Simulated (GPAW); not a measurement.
# SnPbS2 (R-3m): the Sn K absorption edge

What does one-electron theory with a core hole give for the Sn K edge of SnPbS2 (R-3m)?

Calculated with GPAW 26.7.0; X-ray absorption from dipole matrix elements to empty bands, plane-wave PAW LDA, without spin-orbit coupling.

Report form: the programs' logs are mostly left out.

## (1) Starting point

It takes space group R-3m (No. 166, trigonal). Conventional cell: a = 4.193 Å, b = 4.193 Å, c = 20.560 Å, α = 90.00°, β = 90.00°, γ = 120.00°. Nearest to Pb lie 6 S at 3.00 Å. Nearest to Sn lie 6 S at 2.93 Å. Nearest to S lie 3 Sn at 2.93 Å and 3 Pb at 3.00 Å. Farther neighbours and most contacts between anions are not listed.

As a file:

```
Pb Sn S
1.0
     2.09644    1.21038    6.85332
    -2.09644    1.21038    6.85332
     0.00000   -2.42076    6.85332
Pb Sn S
1 1 2
Direct
  0.00000 0.00000 0.00000
  0.50000 0.50000 0.50000
  0.75279 0.75279 0.75279
  0.24721 0.24721 0.24721
```

## (2) The field without a hole

The ground state comes first: it tells whether the system has a gap, which decides how the excited electron is treated.

scf.py

```python
import numpy as np
from ase import Atoms
from ase.parallel import parprint, paropen
from gpaw import GPAW, PW, FermiDirac, Mixer, MixerDif, setup_paths
from gpaw.test import gen
setup_paths.insert(0, '.')
gen('Sn', name='nch1s', xcname='LDA', corehole=(1, 0, 0), write_xml=True)
from gpaw.mpi import world
world.barrier()

atoms = Atoms('PbSnS2',
    cell=[[2.0964368, 1.21037835, 6.85332013],
     [-2.0964368, 1.21037835, 6.85332013],
     [0, -2.4207567, 6.85332013]],
    scaled_positions=[[0, 0, 0],
     [0.5, 0.5, 0.5],
     [0.752792, 0.752792, 0.752792],
     [0.247208, 0.247208, 0.247208]],
    pbc=True)
atoms.calc = calc = GPAW(legacy_gpaw=True, mode=PW(430, force_complex_dtype=True), xc='LDA', setups={1: 'nch1s'},
    kpts={'size': (7, 7, 7), 'gamma': True}, occupations=FermiDirac(0.05),
    charge=0, mixer=Mixer(0.1, 5, 50), maxiter=150,
    convergence={'density': 0.0001, 'eigenstates': 1e-6}, txt='scf.txt')
energy = atoms.get_potential_energy() + calc.get_reference_energy()
ef = calc.get_fermi_level()
out = dict(energy=energy, fermi=ef, forces=atoms.get_forces().tolist())
parprint(f'all-electron energy {energy:.4f} eV, Fermi level {ef:.4f} eV')
ev = np.array([[calc.get_eigenvalues(k, s) for k in range(len(calc.get_ibz_k_points()))] for s in range(calc.get_number_of_spins())])
out['homo'], out['lumo'], out['counts'] = ev[ev < ef].max(), ev[ev > ef].min(), sorted(set((ev < ef).sum((0, 2)).tolist()))
out['filled'] = (ev[:, 0] < ef).sum(1).tolist()
import json
with paropen('out.json', 'w') as f:
    json.dump(out, f)
```

Launch:

```bash
> OMP_NUM_THREADS=1 mpirun -n 2 gpaw python scf.py
```

The job ended after 91 s (2 MPI ranks of Arm Neoverse V2, shared host; peak memory 0.29 GiB).

The mesh shows a gap of only 0.10 eV, so the system is treated as a metal and the core electron is put at the Fermi level (neutral cell).

## (3) Supercell without a hole, the energy reference

The photon energy needs a difference of total energies, so the cell and mesh of the coming hole run are first run without a hole.

scf.py: that of step 2 with these lines changed.

```diff
@@ -10,13 +10,21 @@
 
-atoms = Atoms('PbSnS2',
-    cell=[[2.0964368, 1.21037835, 6.85332013],
-     [-2.0964368, 1.21037835, 6.85332013],
-     [0, -2.4207567, 6.85332013]],
+atoms = Atoms('Pb3Sn3S6',
+    cell=[[0, 7.2622701, 0],
+     [6.28931039, 3.63113505, 0],
+     [-2.0964368, -1.21037835, -6.85332013]],
     scaled_positions=[[0, 0, 0],
-     [0.5, 0.5, 0.5],
-     [0.752792, 0.752792, 0.752792],
-     [0.247208, 0.247208, 0.247208]],
+     [0.33333333, 0.33333333, 0],
+     [0.66666667, 0.66666667, 0],
+     [0, 0.5, 0.5],
+     [0.33333333, 0.83333333, 0.5],
+     [0.66666667, 0.16666667, 0.5],
+     [0, 0.247208, 0.741624],
+     [0.33333333, 0.58054133, 0.741624],
+     [0.66666667, 0.91387467, 0.741624],
+     [0, 0.752792, 0.258376],
+     [0.33333333, 0.08612533, 0.258376],
+     [0.66666667, 0.41945867, 0.258376]],
     pbc=True)
-atoms.calc = calc = GPAW(legacy_gpaw=True, mode=PW(430, force_complex_dtype=True), xc='LDA', setups={1: 'nch1s'},
-    kpts={'size': (7, 7, 7), 'gamma': True}, occupations=FermiDirac(0.05),
+atoms.calc = calc = GPAW(legacy_gpaw=True, mode=PW(430, force_complex_dtype=True), xc='LDA', setups={3: 'nch1s'},
+    kpts={'size': (3, 3, 3), 'gamma': True}, occupations=FermiDirac(0.1),
     charge=0, mixer=Mixer(0.1, 5, 50), maxiter=150,
```

Elapsed: 65 s, on 2 MPI ranks; peak memory 0.36 GiB; 2.2 min of CPU time.

Reference energy: -2269517.866 eV with the cores included.

## (4) Spectrum with XCH, Sn atom 2

The holes are 7.3 Å apart. In GPAW the data set carries the hole's charge, so charge=0 means a charged cell and charge=-1 a neutral one. The excited electron is kept in the cell, where it fills the lowest empty states and screens the hole. After the field has converged, empty bands are computed with the density fixed and the dipole matrix elements are summed.

The absorber has 6 S at 2.93 Å (octahedral, site symmetry -3m).

xas.py

```python
import numpy as np
from ase import Atoms
from ase.parallel import parprint, paropen
from gpaw import GPAW, PW, FermiDirac, Mixer, MixerDif, setup_paths
from gpaw.test import gen
setup_paths.insert(0, '.')
gen('Sn', name='fch1s', xcname='LDA', corehole=(1, 0, 1), write_xml=True)
from gpaw.mpi import world
world.barrier()

atoms = Atoms('Pb3Sn3S6',
    cell=[[0, 7.2622701, 0],
     [6.28931039, 3.63113505, 0],
     [-2.0964368, -1.21037835, -6.85332013]],
    scaled_positions=[[0, 0, 0],
     [0.33333333, 0.33333333, 0],
     [0.66666667, 0.66666667, 0],
     [0, 0.5, 0.5],
     [0.33333333, 0.83333333, 0.5],
     [0.66666667, 0.16666667, 0.5],
     [0, 0.247208, 0.741624],
     [0.33333333, 0.58054133, 0.741624],
     [0.66666667, 0.91387467, 0.741624],
     [0, 0.752792, 0.258376],
     [0.33333333, 0.08612533, 0.258376],
     [0.66666667, 0.41945867, 0.258376]],
    pbc=True)
atoms.calc = calc = GPAW(legacy_gpaw=True, mode=PW(430, force_complex_dtype=True), xc='LDA', setups={3: 'fch1s'},
    kpts={'size': (3, 3, 3), 'gamma': True}, occupations=FermiDirac(0.1),
    charge=-1, mixer=Mixer(0.1, 5, 50), maxiter=150,
    convergence={'density': 0.0001, 'eigenstates': 1e-6}, txt='scf.txt')
energy = atoms.get_potential_energy() + calc.get_reference_energy()
ef = calc.get_fermi_level()
out = dict(energy=energy, fermi=ef, forces=atoms.get_forces().tolist())
parprint(f'all-electron energy {energy:.4f} eV, Fermi level {ef:.4f} eV')
ev = np.array([[calc.get_eigenvalues(k, s) for k in range(len(calc.get_ibz_k_points()))] for s in range(calc.get_number_of_spins())])
out['homo'], out['lumo'], out['counts'] = ev[ev < ef].max(), ev[ev > ef].min(), sorted(set((ev < ef).sum((0, 2)).tolist()))
out['filled'] = (ev[:, 0] < ef).sum(1).tolist()

from ase.units import Ha
from gpaw.xas import dipole_matrix_elements
nb = int(calc.get_number_of_electrons() / 2) + 189
top, nb = nb, nb + 8 + nb // 12
nscf = calc.fixed_density(kpts={'size': (3, 3, 3), 'gamma': True}, nbands=nb,
    convergence={'bands': top, 'eigenstates': 1e-5}, maxiter=60, txt='nscf.txt')
cell = atoms.cell.array
ops = [cell.T @ U.T @ np.linalg.inv(cell.T) for U in nscf.wfs.kd.symmetry.op_scc]
E = np.arange(-6, 34, 0.1)
fwhm = np.interp(E, [4, 25], [8.49, 8.49])
Y, X, zero, highest = 0, 0, 1e9, 1e9
for spin in range(nscf.get_number_of_spins()):
    wfs = nscf.wfs
    A = dipole_matrix_elements(wfs.setups[3])
    eps = np.zeros((wfs.kd.nibzkpts, nb))
    d = np.zeros((3, A.shape[1], wfs.kd.nibzkpts, nb), complex)
    for kpt in wfs.kpt_u:
        if kpt.s == spin and 3 in kpt.P_ani:
            eps[kpt.k] = kpt.eps_n * Ha
            d[:, :, kpt.k] = (kpt.weight * wfs.nspins / 2) ** 0.5 * np.inner(A, kpt.P_ani[3])
    world.sum(eps)
    world.sum(d)
    T = np.einsum('amkn,bmkn->abkn', d, d.conj()).real
    T = sum(np.einsum('ai,ijkn,bj->abkn', R, T, R) for R in ops) / len(ops)
    empty = eps > ef
    zero, highest = min(zero, eps[empty].min()), min(highest, eps[:, top - 1].min())
    lines = [(eps, T, empty)] if spin == 0 else lines + [(eps, T, empty)]
for eps, T, empty in lines:
    f = np.einsum('aakn->akn', T).reshape(3, -1)
    x = eps.ravel() - zero
    w = np.interp(x, E, fwhm) / 2.35482
    g = np.exp(-0.5 * ((E[:, None] - x) / w) ** 2) / (w * (2 * np.pi) ** 0.5)
    Y = Y + (f * empty.ravel()) @ g.T
    X = X + (f * ~empty.ravel()) @ g.T
out.update(E=E.round(2).tolist(), xas=Y.tolist(), xes=X.tolist(), zero=zero, valid=highest - zero, nk=len(eps), nb=nb)
for i in range(0, len(E), 10):
    parprint(f'{E[i]:7.2f}', *(f'{v:10.3e}' for v in Y[:, i]))
import json
with paropen('out.json', 'w') as f:
    json.dump(out, f)
```

Launch:

```bash
> OMP_NUM_THREADS=1 mpirun -n 2 gpaw python xas.py
```

Wall time 7.1 min (2 MPI ranks); peak memory 0.7 GiB; 14 min of CPU time.

The Sn K spectrum, Sn atom 2, excited-electron core hole (neutral cell) (energy from the lowest empty level; intensity scaled to a mean of 1 over the first 20 eV; polarised curves are means over the symmetry-equivalent atoms):

| E (eV) | isotropic | ε ⊥ c | ε ∥ c |
| --- | --- | --- | --- |
| -2.0 | 0.93 | 0.92 | 0.95 |
| -1.4 | 1.07 | 1.06 | 1.09 |
| -0.8 | 1.19 | 1.18 | 1.21 |
| -0.2 | 1.30 | 1.29 | 1.31 |
| 0.4 | 1.39 | 1.38 | 1.40 |
| 1.0 | 1.45 | 1.44 | 1.45 |
| 1.6 | 1.48 | 1.47 | 1.48 |
| 2.2 | 1.48 | 1.48 | 1.47 |
| 2.8 | 1.45 | 1.45 | 1.44 |
| 3.4 | 1.40 | 1.40 | 1.39 |
| 4.0 | 1.33 | 1.34 | 1.32 |
| 4.6 | 1.26 | 1.26 | 1.25 |
| 5.2 | 1.17 | 1.18 | 1.17 |
| 5.8 | 1.09 | 1.10 | 1.09 |
| 6.4 | 1.02 | 1.02 | 1.02 |
| 7.0 | 0.95 | 0.95 | 0.96 |
| 7.6 | 0.90 | 0.90 | 0.91 |
| 8.2 | 0.86 | 0.86 | 0.87 |
| 8.8 | 0.84 | 0.83 | 0.85 |
| 9.4 | 0.82 | 0.82 | 0.84 |
| 10.0 | 0.82 | 0.81 | 0.83 |
| 10.6 | 0.82 | 0.81 | 0.83 |
| 11.2 | 0.83 | 0.82 | 0.84 |
| 11.8 | 0.84 | 0.83 | 0.85 |
| 12.4 | 0.85 | 0.84 | 0.85 |
| 13.0 | 0.85 | 0.85 | 0.86 |
| 13.6 | 0.86 | 0.86 | 0.86 |
| 14.2 | 0.86 | 0.86 | 0.86 |
| 14.8 | 0.86 | 0.86 | 0.86 |
| 15.4 | 0.85 | 0.86 | 0.85 |
| 16.0 | 0.84 | 0.85 | 0.84 |
| 16.6 | 0.83 | 0.84 | 0.82 |
| 17.2 | 0.82 | 0.82 | 0.81 |
| 17.8 | 0.81 | 0.81 | 0.80 |
| 18.4 | 0.80 | 0.80 | 0.79 |
| 19.0 | 0.79 | 0.80 | 0.78 |
| 19.6 | 0.79 | 0.79 | 0.78 |
| 20.2 | 0.79 | 0.80 | 0.78 |
| 20.8 | 0.80 | 0.80 | 0.79 |
| 21.4 | 0.81 | 0.82 | 0.81 |
| 22.0 | 0.83 | 0.83 | 0.83 |
| 22.6 | 0.85 | 0.85 | 0.84 |
| 23.2 | 0.86 | 0.86 | 0.86 |
| 23.8 | 0.88 | 0.87 | 0.88 |
| 24.4 | 0.89 | 0.89 | 0.90 |
| 25.0 | 0.90 | 0.90 | 0.91 |
| 25.6 | 0.91 | 0.90 | 0.93 |
| 26.2 | 0.91 | 0.91 | 0.93 |
| 26.8 | 0.92 | 0.91 | 0.94 |
| 27.4 | 0.92 | 0.91 | 0.94 |
| 28.0 | 0.92 | 0.90 | 0.94 |
| 28.6 | 0.91 | 0.90 | 0.93 |
| 29.2 | 0.91 | 0.90 | 0.93 |
| 29.8 | 0.90 | 0.89 | 0.92 |
| 30.4 | 0.89 | 0.89 | 0.91 |
| 31.0 | 0.89 | 0.88 | 0.89 |

Main maxima below 27 eV (height): 2.0 eV (1.48) and 14.2 eV (0.86). A K edge sees empty p states on the absorber.

The energy difference (zero at 29257 eV) isn't read as a photon energy: for so heavy an absorber the terms left out (the hole's spin, the functional's error) amount to tens of eV or more.

## (5) What came out

```json
{"absorber and edge": "Sn K, atom 2 of the ground-state input (counted from 1)", "surroundings": "6 S at 2.93 Å (octahedral, site symmetry -3m)", "highest intensity below 24 eV": "2.0 eV above the zero, height 1.48"}
```

In words: The Sn K edge of atom 2, with 6 S at 2.93 Å (octahedral, site symmetry -3m), has its highest intensity of the first 24 eV at 2.0 eV above the zero, 1.5 times the mean level of the first 20 eV (Gaussian full width 8.49 eV). 1 further run of this session is left out of this account as redundant. The script folds with a Gaussian, whereas the core hole's own line is a Lorentzian, so the onset is too steep and the first peak too high. The unit cell's mesh shows no gap over 0.35 eV. That is right for a metallic compound; for a small-gap or correlated insulator it would be the fault of the functional or of the assumed magnetic order, and the hole would be screened too well. The structure is a computed Materials Project entry and may be a hypothetical form.

[Logs are printed without paths, hosts, clocks, repeated set-up lines and the standing remarks that a program may print on its own settings, such as how far it seeks lower states.]

[Hosts, paths, dates, database ids (printed as entryN), source tags and the programs' standing remarks are cut or masked in the printed files.]

[Lists of maxima count a maximum above −3 eV only where it reaches 4 % of the highest in the window and stands out from its surroundings by 2 % of it (1.5 % where it reaches 55 %); shoulders and weaker maxima are passed over, and of the rest the first, up to two pre-edge ones and the few strongest are named.]
